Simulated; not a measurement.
# Charge state +1 of H_Cl in KCl (Fm-3m)

Aim: the structure, spin and electronic states of H_Cl in KCl (Fm-3m) with charge +1. The model is a cell of 54 host atoms with 1 Cl taken out and 1 H put in.

Calculated with an electronic-structure code; plane-wave PAW DFT, PBEsol; relaxation and single points of a defect supercell at fixed charge in a uniform background.

## (1) The structure

The cell holds 54 atoms: 27 K, 26 Cl and 1 H. Cell: a = 13.243 Å, b = 13.243 Å, c = 13.243 Å, α = 60.0°, β = 60.0°, γ = 60.0°. It derives from KCl (space group Fm-3m). Nearest the centre at fractional (0.500, 0.500, 0.500): H28 at 0.00 Å, K51 at 3.12 Å, K47 at 3.12 Å, K35 at 3.12 Å, K45 at 3.12 Å, K29 at 3.12 Å, K33 at 3.12 Å, Cl16 at 4.41 Å. The cell carries charge +1.

Known beforehand: the electronic dielectric constant, 2.38, and the static one, 5.25, from a response run on this crystal (DFPT, PBEsol) at that run's own cell.

The cell's shortest repeat is 13.2 Å.

The run is spin-polarised, with the moment locked to 1 μB.

## (2) Relaxing the atoms, PBEsol

Each atom starts 0.05 Å or so off its site in a random direction: a symmetric start keeps its symmetry, and would miss off-centre moves and Jahn–Teller distortions. Forces are taken at one point at (¼, ¼, ¼). The cell holds 1 electron fewer than the neutral one, with a uniform background that keeps it neutral on the whole. The electron count is odd, so at least one spin is unpaired; this run locks the moment at 1 μB.

File qp1_M1.relax/input.yaml:

```yaml
crystal:
  lattice:
    - [0.0, 9.36444517, 9.36444517]
    - [9.36444517, 0.0, 9.36444517]
    - [9.36444517, 9.36444517, 0.0]
  atoms:
    - { symbol: K, position: [0.0, 0.0, 0.0] }
    - { symbol: Cl, position: [0.16666667, 0.16666667, 0.16666667] }
    - { symbol: K, position: [0.0, 0.0, 0.33333333] }
    - { symbol: Cl, position: [0.16666667, 0.16666667, 0.5] }
    - { symbol: K, position: [0.0, 0.0, 0.66666667] }
    - { symbol: Cl, position: [0.16666667, 0.16666667, 0.83333333] }
    - { symbol: K, position: [0.0, 0.33333333, 0.0] }
    - { symbol: Cl, position: [0.16666667, 0.5, 0.16666667] }
    - { symbol: K, position: [0.0, 0.33333333, 0.33333333] }
    - { symbol: Cl, position: [0.16666667, 0.5, 0.5] }
    - { symbol: K, position: [0.0, 0.33333333, 0.66666667] }
    - { symbol: Cl, position: [0.16666667, 0.5, 0.83333333] }
    - { symbol: K, position: [0.0, 0.66666667, 0.0] }
    - { symbol: Cl, position: [0.16666667, 0.83333333, 0.16666667] }
    - { symbol: K, position: [0.0, 0.66666667, 0.33333333] }
    - { symbol: Cl, position: [0.16666667, 0.83333333, 0.5] }
    - { symbol: K, position: [0.0, 0.66666667, 0.66666667] }
    - { symbol: Cl, position: [0.16666667, 0.83333333, 0.83333333] }
    - { symbol: K, position: [0.33333333, 0.0, 0.0] }
    - { symbol: Cl, position: [0.5, 0.16666667, 0.16666667] }
    - { symbol: K, position: [0.33333333, 0.0, 0.33333333] }
    - { symbol: Cl, position: [0.5, 0.16666667, 0.5] }
    - { symbol: K, position: [0.33333333, 0.0, 0.66666667] }
    - { symbol: Cl, position: [0.5, 0.16666667, 0.83333333] }
    - { symbol: K, position: [0.33333333, 0.33333333, 0.0] }
    - { symbol: Cl, position: [0.5, 0.5, 0.16666667] }
    - { symbol: K, position: [0.33333333, 0.33333333, 0.33333333] }
    - { symbol: H, position: [0.5, 0.5, 0.5] }
    - { symbol: K, position: [0.33333333, 0.33333333, 0.66666667] }
    - { symbol: Cl, position: [0.5, 0.5, 0.83333333] }
    - { symbol: K, position: [0.33333333, 0.66666667, 0.0] }
    - { symbol: Cl, position: [0.5, 0.83333333, 0.16666667] }
    - { symbol: K, position: [0.33333333, 0.66666667, 0.33333333] }
    - { symbol: Cl, position: [0.5, 0.83333333, 0.5] }
    - { symbol: K, position: [0.33333333, 0.66666667, 0.66666667] }
    - { symbol: Cl, position: [0.5, 0.83333333, 0.83333333] }
    - { symbol: K, position: [0.66666667, 0.0, 0.0] }
    - { symbol: Cl, position: [0.83333333, 0.16666667, 0.16666667] }
    - { symbol: K, position: [0.66666667, 0.0, 0.33333333] }
    - { symbol: Cl, position: [0.83333333, 0.16666667, 0.5] }
    - { symbol: K, position: [0.66666667, 0.0, 0.66666667] }
    - { symbol: Cl, position: [0.83333333, 0.16666667, 0.83333333] }
    - { symbol: K, position: [0.66666667, 0.33333333, 0.0] }
    - { symbol: Cl, position: [0.83333333, 0.5, 0.16666667] }
    - { symbol: K, position: [0.66666667, 0.33333333, 0.33333333] }
    - { symbol: Cl, position: [0.83333333, 0.5, 0.5] }
    - { symbol: K, position: [0.66666667, 0.33333333, 0.66666667] }
    - { symbol: Cl, position: [0.83333333, 0.5, 0.83333333] }
    - { symbol: K, position: [0.66666667, 0.66666667, 0.0] }
    - { symbol: Cl, position: [0.83333333, 0.83333333, 0.16666667] }
    - { symbol: K, position: [0.66666667, 0.66666667, 0.33333333] }
    - { symbol: Cl, position: [0.83333333, 0.83333333, 0.5] }
    - { symbol: K, position: [0.66666667, 0.66666667, 0.66666667] }
    - { symbol: Cl, position: [0.83333333, 0.83333333, 0.83333333] }
  host:
    repeats: [3, 3, 3]
    atoms:
      - { symbol: K, position: [0.0, 0.0, 0.0] }
      - { symbol: Cl, position: [0.5, 0.5, 0.5] }
total_charge: 1
basis:
  ecutwfc: 420
  xc_grid: 2
hamiltonian:
  xc: pbesol
kpoints:
  mp_grid: { grid: [1, 1, 1], shift: [0.25, 0.25, 0.25] }
magnetization:
  spin_polarized: true
  initial_magnetization: 1
  spin_locking: { lock_magnetization: hard }
scf:
  occupations: { method: fixed }
  max_iter: 80
output:
  forces: true
  charged_corrections:
    epsilon: 2.38
    static_epsilon: 5.25
    defect_position: [0.5, 0.5, 0.5]
relax:
  f_tol: 0.02
  max_steps: 80
  random_displacement: { amplitude: 0.05, seed: 4318 }
checkpoint:
  write: "../qp1_M1.relax.run"
  compress: false
  write_wavefunctions: true
  write_every: 100000
```

Started as:

```sh
$ dft run input.yaml --threads 4 --pin off --max-ram 14131MiB --backend cpu --events-out ev --progress --plain --runs-dir out
```

Numbers of over 12 decimals in the logs are rounded to 6 here.

Log:

```text
[... repeated set-up lines and file paths are left out, and long positions are rounded to six places ...]
Engine: dft, aarch64-unknown-linux-gnu
Pseudopotentials: kind: paw
Pseudopotential: K, paw, valence charge 9, recommended cutoff 420 eV (normal), K.paw
Pseudopotential: Cl, paw, valence charge 7, recommended cutoff 420 eV (normal), Cl.paw
Pseudopotential: H, paw, valence charge 1, recommended cutoff 420 eV (normal), H.paw
Functional definition: PBEsol
  exchange = pbesol_x
  correlation = pbesol_c
Crystal: 54 atoms, lattice volume = 1642.389 Å³
Basis set: ecut = 420 eV, 32143 PW (Γ), exchange–correlation on 180×180×180 points (8 copies of the dense FFT grid, shifted against one another)
Bands: 267, of which v1, the nominal top of the filled ones, is band 213 counted from 1 (212 counted from 0)
Symmetry: 1 space group operations
k-points: 1
Non-local potential: K, projectors of the file, l = 0: 3, l = 1: 2, l = 2: 2
Non-local potential: Cl, projectors of the file, l = 0: 2, l = 1: 2, l = 2: 2
Non-local potential: H, projectors of the file, l = 0: 2, l = 1: 1
PAW form: soft (Blöchl's): semilocal exchange-correlation on the pseudo side does not see the compensation charge
PAW frozen core: K, regenerated for the run's functional, and the local potential with it (the file was generated under x = pbe(κ = 0.804, μ = 0.219515), c = pbe(β = 0.066725))
PAW frozen core: Cl, regenerated for the run's functional, and the local potential with it (the file was generated under x = pbe(κ = 0.804, μ = 0.219515), c = pbe(β = 0.066725))
PAW one-centre angular grid: K, 110 points (default); XC on 64 Gauss nodes
PAW one-centre angular grid: Cl, 110 points (default); XC on 64 Gauss nodes
PAW one-centre angular grid: H, 110 points (default); XC on 64 Gauss nodes
Initial density: superposition of atomic densities (chi_scale 0.1, normalization cell, long waves kept (reshape's long-wave potential 0.27 eV rms))
Starting moments: Σ|m| = 1 μB on 54 of 54 sites
Initial wavefunctions: pseudopotential atomic-orbital guess
Functional: x = pbesol(κ = 0.804, μ = 0.123457), c = pbesol(β = 0.046)
SCF iter   1: F=—  HF=-68659.087136 eV  |F-HF|=—  |Δ(HF+E_count)|=         —  Δρ=2.54e-2 (↑2.41e-2 ↓2.54e-2)  dr2=6.89e1  dr2_m=2.60e-2  M=1.000 μB ∫|m|=1.028 μB  β_m=0.30  ethr=3.10e-3  ⟨swp⟩=6.0  Hψ=1536  notcnv=0  defer=102
preconditioner: auto → Resta (q_TF=auto, 2.178 Å⁻¹)  ε∞=2.5  [insulator: Δε(μ)=0.009 eV  Ē_g=14.373 eV  n_scr=282 (ndim 8)  ℏωp=17.6 eV  f_vac=0.000  ε∞_Penn≈2.5]
spin=Collinear: Resta preconditioning applied to the charge; magnetization (m = ρ↑ − ρ↓) channel mixes plain (no charge-response kernel on spin).
SCF iter   2: F=—  HF=-68640.521490 eV  |F-HF|=—  |Δ(HF+E_count)|=    1.86e1  Δρ=1.35e-2 (↑1.25e-2 ↓1.35e-2)  dr2=2.16e1  dr2_m=1.88e-2  M=1.000 μB ∫|m|=1.032 μB  β_m=0.47  ethr=3.10e-3  ⟨swp⟩=3.0  Hψ=946  notcnv=0  defer=103
SCF iter   3: F=—  HF=-68633.428368 eV  |F-HF|=—  |Δ(HF+E_count)|=    7.09e0  Δρ=9.16e-3 (↑3.45e-3 ↓9.16e-3)  dr2=4.56e0  dr2_m=2.66e-1  M=1.000 μB ∫|m|=1.125 μB  β_m=0.55  ethr=3.10e-3  ⟨swp⟩=2.5  Hψ=1005  notcnv=0  defer=103
SCF iter   4: F=—  HF=-68632.639158 eV  |F-HF|=—  |Δ(HF+E_count)|=   7.89e-1  Δρ=5.29e-3 (↑2.52e-3 ↓5.29e-3)  dr2=1.38e0  dr2_m=1.32e-1  M=1.000 μB ∫|m|=1.078 μB  β_m=0.77  ethr=1.07e-3  ⟨swp⟩=2.5  Hψ=589  notcnv=0  defer=103
SCF iter   5: F=—  HF=-68632.695701 eV  |F-HF|=—  |Δ(HF+E_count)|=   5.65e-2  Δρ=1.22e-3 (↑9.81e-4 ↓1.22e-3)  dr2=8.12e-2  dr2_m=2.49e-3  M=1.000 μB ∫|m|=1.032 μB  β_m=0.85  ethr=3.26e-4  ⟨swp⟩=3.5  Hψ=981  notcnv=0  defer=104
SCF iter   6: F=—  HF=-68632.726466 eV  |F-HF|=—  |Δ(HF+E_count)|=   3.08e-2  Δρ=4.71e-4 (↑3.27e-4 ↓4.71e-4)  dr2=1.52e-2  dr2_m=1.79e-4  M=1.000 μB ∫|m|=1.032 μB  β_m=0.81  ethr=1.91e-5  ⟨swp⟩=3.5  Hψ=846  notcnv=0  defer=105
SCF iter   7: F=—  HF=-68632.729681 eV  |F-HF|=—  |Δ(HF+E_count)|=   3.21e-3  Δρ=1.74e-4 (↑8.31e-5 ↓1.74e-4)  dr2=9.63e-4  dr2_m=8.75e-5  M=1.000 μB ∫|m|=1.032 μB  β_m=0.86  ethr=3.58e-6  ⟨swp⟩=2.5  Hψ=843  notcnv=0  defer=105
SCF iter   8: F=—  HF=-68632.727871 eV  |F-HF|=—  |Δ(HF+E_count)|=   1.81e-3  Δρ=6.95e-5 (↑3.00e-5 ↓6.95e-5)  dr2=1.90e-4  dr2_m=1.98e-5  M=1.000 μB ∫|m|=1.030 μB  β_m=0.93  ethr=2.27e-7  ⟨swp⟩=2.5  Hψ=819  notcnv=0  defer=105
SCF iter   9: F=—  HF=-68632.728074 eV  |F-HF|=—  |Δ(HF+E_count)|=   2.03e-4  Δρ=6.11e-5 (↑1.17e-5 ↓6.11e-5)  dr2=2.24e-4  dr2_m=1.40e-5  M=1.000 μB ∫|m|=1.029 μB  β_m=0.86  ethr=4.47e-8  ⟨swp⟩=2.0  Hψ=780  notcnv=0  defer=105
SCF iter  10: F=—  HF=-68632.728074 eV  |F-HF|=—  |Δ(HF+E_count)|=   3.71e-7  Δρ=2.36e-5 (↑5.90e-6 ↓2.36e-5)  dr2=4.00e-5  dr2_m=2.20e-6  M=1.000 μB ∫|m|=1.029 μB  β_m=0.93  ethr=4.47e-8  ⟨swp⟩=2.5  Hψ=746  notcnv=0  defer=105
SCF iter  11: F=—  HF=-68632.728078 eV  |F-HF|=—  |Δ(HF+E_count)|=   4.12e-6  Δρ=2.29e-5 (↑4.23e-6 ↓2.29e-5)  dr2=2.91e-5  dr2_m=1.73e-6  M=1.000 μB ∫|m|=1.029 μB  β_m=0.82  ethr=2.35e-9  ⟨swp⟩=3.5  Hψ=1394  notcnv=0
SCF iter  12: F=—  HF=-68632.728077 eV  |F-HF|=—  |Δ(HF+E_count)|=   1.26e-6  Δρ=6.73e-6 (↑1.76e-6 ↓6.73e-6)  dr2=2.28e-6  dr2_m=1.36e-7  M=1.000 μB ∫|m|=1.029 μB  β_m=0.91  ethr=2.35e-9  ⟨swp⟩=2.0  Hψ=1298  notcnv=0
SCF iter  13: F=-68632.728076 eV  HF=-68632.728076 eV  |F-HF|=6.97e-9  |Δ(HF+E_count)|=   4.48e-8  Δρ=6.91e-7 (↑5.13e-7 ↓6.91e-7)  dr2=3.68e-8  dr2_m=4.76e-10  M=1.000 μB ∫|m|=1.029 μB  ethr=5.36e-10  ⟨swp⟩=2.5  Hψ=968  notcnv=0
SCF 1 converged in 13 iterations: F = -68632.728076 eV  dr2 = 3.68e-8
  greatest PAW one-centre occupation: 0.987 electrons in one spin orbital (limit 2), on the K atom at site 8 (counted from 0), in its partial waves of l = 0
relax step   1: F+E_penalty+E_count = -68632.72807646 eV  Δ(F+E_penalty+E_count) = +0.000e0 eV  max|allowed force component| = 4.842e-1 eV/Å  Δτ_max = 0.0000 Å  (13 SCF iters, dr2 threshold 1.00e-5 eV, accepted)
[... the SCF cycles and remarks between the steps are left out from here to the last step ...]
relax step   2: F+E_penalty+E_count = -68633.30962886 eV  Δ(F+E_penalty+E_count) = -5.816e-1 eV  max|allowed force component| = 1.852e-1 eV/Å  Δτ_max = 0.1946 Å  (7 SCF iters, dr2 threshold 1.47e-5 eV, accepted)
relax step   3: F+E_penalty+E_count = -68633.35794924 eV  Δ(F+E_penalty+E_count) = -4.832e-2 eV  max|allowed force component| = 1.087e-1 eV/Å  Δτ_max = 0.1193 Å  (6 SCF iters, dr2 threshold 2.14e-6 eV, accepted)
relax step   4: F+E_penalty+E_count = -68633.36828175 eV  Δ(F+E_penalty+E_count) = -1.033e-2 eV  max|allowed force component| = 5.667e-3 eV/Å  Δτ_max = 0.0353 Å  (5 SCF iters, dr2 threshold 1.73e-6 eV, accepted)
iter 1 solved again at ethr=9.71e-11 eV; its pass at ethr=3.10e-3 eV (dr2=4.12e-7 eV) is discarded
SCF iter   1: F=—  HF=-68633.368281 eV  |F-HF|=—  |Δ(HF+E_count)|=         —  Δρ=2.27e-6 (↑2.27e-6 ↓2.22e-6)  dr2=4.12e-7  dr2_m=3.50e-9  M=1.000 μB ∫|m|=1.018 μB  β_m=0.30  ethr=9.71e-11  ⟨swp⟩=1.0  Hψ=1369  notcnv=0  defer=102
SCF iter   2: F=—  HF=-68633.368282 eV  |F-HF|=—  |Δ(HF+E_count)|=   1.66e-7  Δρ=1.67e-6 (↑1.67e-6 ↓1.64e-6)  dr2=2.45e-7  dr2_m=1.77e-9  M=1.000 μB ∫|m|=1.018 μB  β_m=0.65  ethr=9.70e-11  ⟨swp⟩=2.0  Hψ=439  notcnv=0  defer=102
SCF iter   3: F=-68633.368282 eV  HF=-68633.368282 eV  |F-HF|=1.81e-8  |Δ(HF+E_count)|=   3.24e-7  Δρ=2.37e-7 (↑2.37e-7 ↓2.37e-7)  dr2=7.45e-9  dr2_m=8.65e-11  M=1.000 μB ∫|m|=1.018 μB  ethr=2.35e-11  ⟨swp⟩=2.0  Hψ=1348  notcnv=0
SCF 5 converged in 3 iterations: F = -68633.368282 eV  dr2 = 7.45e-9
relax step   5: F+E_penalty+E_count = -68633.36828188 eV  Δ(F+E_penalty+E_count) = -1.251e-7 eV  max|allowed force component| = 5.720e-3 eV/Å  Δτ_max = 0.0000 Å  (3 SCF iters, accepted)
NSCF: frozen V_eff on 1 k-points
the search or the solves at the SCF's close may have found levels that the self-consistency loop had missed (the run counts none). By its estimate they hold under 1e-12 electrons; where the run keeps them, the occupations were computed again with them
the band table was solved once a step of the walk had ended and its energy, with any forces and stress, was formed, with the checks that follow a solve (2554 applications of the Hamiltonian). They found nothing against the state; [...]
SCF converged after 3 iterations
Magnetization: 1.0000 μB (213.0000 up, 212.0000 down)
Absolute magnetization: 1.0181 μB (∫|ρ↑−ρ↓|, with the PAW one-centre terms)
Spin contamination: 0.0005 ħ² per cell (⟨S²⟩ above its minimum at these occupations)
Per-site moments (μB) at R_I (Å): [(3.7488352597288305e-5, 1.262489), (5.490559435278948e-7, 1.285011), (3.4285321736048185e-5, 1.285011), [... 51 left out ...]
Free energy (F): -68633.368282 eV
Harris-Foulkes:  -68633.368282 eV  (|F-HF|=1.81e-8)
Internal energy: -68633.368282 eV  (E = F + TS)
E sigma→0 (E₀):  -68633.368282 eV
Fermi energy:    0.875293 (↑ 0.874865, ↓ 0.875293) eV
--- Per-component energies (eV) ---
  E_band       = -3486.011270
  E_kinetic    = 11060.642185
  E_local      = -22588.390132  (includes V_loc(G=0)·N_el)
  E_nonlocal   = 1117.016181
  E_hartree    = 7622.374240
  E_xc         = -6375.683040
  E_vxc        = -7596.038701  (∫ρ·V_xc dr)
  E_paw        = -37256.336902  (= ΣΔE_a)
  E_vpaw       = -723.991250  (= ΣTr[D̂ρ^β])
  E_aug_tail   = 0.001447  (compensation charges beyond the density's cutoff)
  E_ewald      = -22217.944396
  E_core_change = 4.952134  (= ΣΔE_core)
  E_smearing   = -0.000000  (= −TS)
  E_closure    = 0.000000  (closes the sum)
  E_deformation_potential = 10.049948  (in the stress; not in F)
  Σ components = -68633.368282   (vs F -68633.368282, Δ=0.00e0)
--- Forces (eV/Å), atoms counted from 1 ---
  atom   1  K      0.00040011     0.00060121     0.00111261
  atom   2  Cl     0.00260733     0.00040956     0.00217904
  [... 9 atoms left out ...]
  atom  12  Cl     0.00073682    -0.00000086    -0.00117462
  [... 15 atoms left out ...]
  atom  28  H      0.00083997    -0.00090798    -0.00117657
  atom  29  K     -0.00092443    -0.00016687     0.00277837
  atom  30  Cl     0.00017832     0.00011401     0.00004808
  [... 1 atom left out ...]
  atom  32  Cl     0.00046719     0.00022328     0.00089657
  atom  33  K     -0.00134270     0.00296220    -0.00088217
  [... 1 atom left out ...]
  atom  35  K     -0.00187591     0.00006934     0.00139787
  [... 9 atoms left out ...]
  atom  45  K      0.00434925     0.00103730     0.00058548
  [... 1 atom left out ...]
  atom  47  K      0.00041918    -0.00333686     0.00007959
  [... 3 atoms left out ...]
  atom  51  K      0.00045793     0.00072470    -0.00571979
  [... 3 atoms left out ...]
  max |Σ_I F_I| component: 1.33e-5 eV/Å
--- Charged-cell corrections in eV (Makov–Payne, q = +1.000 e, ε = 5.250) ---
  F (periodic)     = -68633.368282  (uncorrected; the corrections below are reported, never added to it)
  E_corr1          = +0.335720  (monopole, q²α_M/2εL)
  F Makov-Payne    = -68633.032562  (F + E_corr1; no measured alignment; for a localised charge, not one spread in a band: unchecked)
  no potential alignment in this run, which stands beside a crystal: run the host's input off dft write-host-input, and read the two finished runs by dft place-levels (neither reads a slab, a wire or a sheet, whose cell leaves a vacuum)
--- Band table (eV) ---
  k-point 0 ↑: bands = ["-26.3025", "-26.3011", "-26.3007", "-26.3005", [... 259 left out ...] "9.3777", "9.3883", "9.3885", "9.5962"]
  k-point 0 ↓: bands = ["-26.3013", "-26.2999", "-26.2995", "-26.2993", [... 259 left out ...] "9.3905", "9.3909", "9.3974", "9.6188"]
--- Relaxed structure (5 steps of the walk, 5 accepted, 0 SCFs on fresh bases) ---
  F+E_penalty+E_count = -68633.36828188 eV   max|allowed force component| = 5.720e-3 eV/Å
  atoms:
    - { symbol: K, position: [0.000518, -0.000620, 0.000865] }
    - { symbol: Cl, position: [0.166725, 0.165600, 0.167391] }
    [... 9 atoms left out ...]
    - { symbol: Cl, position: [0.172762, 0.499344, 0.828561] }
    [... 15 atoms left out ...]
    - { symbol: H, position: [0.505576, 0.498536, 0.498753] }
    - { symbol: K, position: [0.321472, 0.320566, 0.679834] }
    - { symbol: Cl, position: [0.500322, 0.499280, 0.828521] }
    [... 1 atom left out ...]
    - { symbol: Cl, position: [0.500395, 0.826960, 0.173395] }
    - { symbol: K, position: [0.321404, 0.678509, 0.322063] }
    [... 1 atom left out ...]
    - { symbol: K, position: [0.321353, 0.678118, 0.680029] }
    [... 9 atoms left out ...]
    - { symbol: K, position: [0.679232, 0.320304, 0.321844] }
    [... 1 atom left out ...]
    - { symbol: K, position: [0.679439, 0.320390, 0.679986] }
    [... 3 atoms left out ...]
    - { symbol: K, position: [0.679564, 0.678554, 0.321705] }
    [... 3 atoms left out ...]
```

Run time: 3.4 min. Hardware: 4 threads of Arm Neoverse V1, shared host; peak memory 4.4 GiB; 13 min of CPU time.

Relaxation path:

```
step  energy less that of the first step (eV)  largest force component (eV/Å)
   1                                   0.0000                          0.4842
   2                                  -0.5816                          0.1852
   3                                  -0.6299                          0.1087
   4                                  -0.6402                          0.0057
   5                                  -0.6402                          0.0057
```

The atoms that moved most (Å, from the sites as typed, ahead of the random displacement, the mean shift of all atoms taken out):

```
atom      dx      dy      dz  length
 K51   0.000  -0.001   0.234   0.234
 K45  -0.232  -0.003  -0.003   0.232
 K47   0.001   0.232   0.000   0.232
 K33   0.003  -0.230   0.001   0.230
 K35   0.230   0.000  -0.003   0.230
 K29   0.001  -0.001  -0.229   0.229
Cl34  -0.057   0.000  -0.059   0.082
Cl40   0.056  -0.057  -0.001   0.081
```

The largest force component ends at 0.0057 eV/Å, within the tolerance of 0.02 eV/Å. The energy fell by 0.64 eV, counted from the randomly displaced start.

Neighbours of H28 at the end:

```
atom  distance (Å)
 K51         3.315
 K47         3.326
 K45         3.326
 K35         3.380
 K33         3.380
 K29         3.391
Cl44         4.286
Cl46         4.288
Cl40         4.294
Cl34         4.324
Cl32         4.329
Cl26         4.336
Cl30         4.338
Cl24         4.345
Cl22         4.347
```

(Continued in part 2 of 2.)

[Logs are printed without paths, hosts, clocks, repeated set-up lines and the standing remarks that a program may print on its own settings, such as how far it seeks lower states.]

[Hosts, paths, dates, database ids (printed as entryN), source tags and the programs' standing remarks are cut or masked in the printed files.]

[A defect's name tells the site on which it was built; relaxed atoms can leave that site.]

[For some hosts the program warned that the k-mesh of the response run may be too coarse for force constants and the static dielectric constant; such warnings are not shown here.]
